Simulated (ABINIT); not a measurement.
PbO (P4/nmm), treated twice.

The database entry behind the starting cell differs from later determinations by our own check (c about 1 % long), so it need not match the best structure at ambient conditions.

```cif
data_structure
_symmetry_space_group_name_H-M 'P 1'
_symmetry_Int_Tables_number 1
_cell_length_a 3.9600
_cell_length_b 3.9600
_cell_length_c 5.0700
_cell_angle_alpha 90.000
_cell_angle_beta 90.000
_cell_angle_gamma 90.000
_cell_volume 79.51
loop_
_atom_site_label
_atom_site_type_symbol
_atom_site_fract_x
_atom_site_fract_y
_atom_site_fract_z
_atom_site_occupancy
Pb1 Pb 0.00000 0.50000 0.23936 1
Pb2 Pb 0.50000 0.00000 0.76064 1
O3 O 0.00000 0.00000 0.00000 1
O4 O 0.50000 0.50000 0.00000 1
```

 The runs that relaxed it are not among those shown. Spin-orbit coupling is left out unless a run names it.

The first (ABINIT, G0W0 on PBE, norm-conserving files, 4×4×2 mesh, 101 bands, screening to 106.1 eV, Godby-Needs plasmon pole) moved the gap on the mesh from 1.12 eV to 1.14 eV.

Question: What gap does the second give (ABINIT, evGW0 on PBE, norm-conserving files, 4×4×2 mesh, 101 bands, screening to 106.1 eV, Godby-Needs plasmon pole, carried to self-consistency)?

1.16 eV, that is +0.02 eV from the first. Updating the levels in G widens the gap a little.

The 4×4×2 mesh is coarse for this cell, which bears on the long-range parts of exchange and screening.

Where an edge is built on 6p states of lead, bismuth or thallium, scalar-relativistic gaps usually stand too wide, by a few tenths to over one eV.

Measured cost of this study's runs, whether or not they are used above (ABINIT, PBE, PbO, 4 atoms, cutoff 42 Ha), all on 8 MPI ranks of AMD EPYC 9R45 (Zen 5), shared host:

| run | k-mesh | bands | screening cutoff | frequencies | runs | wall time |
| --- | --- | --- | --- | --- | --- | --- |
| SCF | 6×6×4 | – | – | – | 1 | 26 s |
| states at fixed density | 4×4×2 | 111 | – | – | 1 | 30 s |
| screening | 4×4×2 | 101 | 3.9 Ha | plasmon pole | 1 | 27 s |
| G0W0 self-energy | 4×4×2 | 101 | 3.9 Ha | plasmon pole | 1 | 5.4 s |
| evGW0 self-energy, one cycle | 4×4×2 | 101 | 3.9 Ha | plasmon pole | 4 | 79 to 80 s each |

Each time is that of one step. Some steps read the files of earlier runs, which need not all be listed here.

[Paths, hosts, dates, memory and timing lines, banners, echoed tables and standing remarks are left out of the program output.]

[Logs are printed without paths, hosts, clocks, repeated set-up lines and the standing remarks that a program may print on its own settings, such as how far it seeks lower states.]

[Runs of the session that timed out or met a known fault of the program may be left out.]

[Hosts, paths, dates, database ids (printed as entryN), source tags and the programs' standing remarks are cut or masked in the printed files.]

[G0W0 gaps are taken among the corrected bands and points alone; a level outside them can change the order at an edge.]

[Where the unnamed code stands beside ABINIT at settings called matched, ABINIT's density can come from a denser mesh and the files from another edition; pairs whose starting gaps differed by over 0.03 eV were left out, so agreement reads better than it is.]
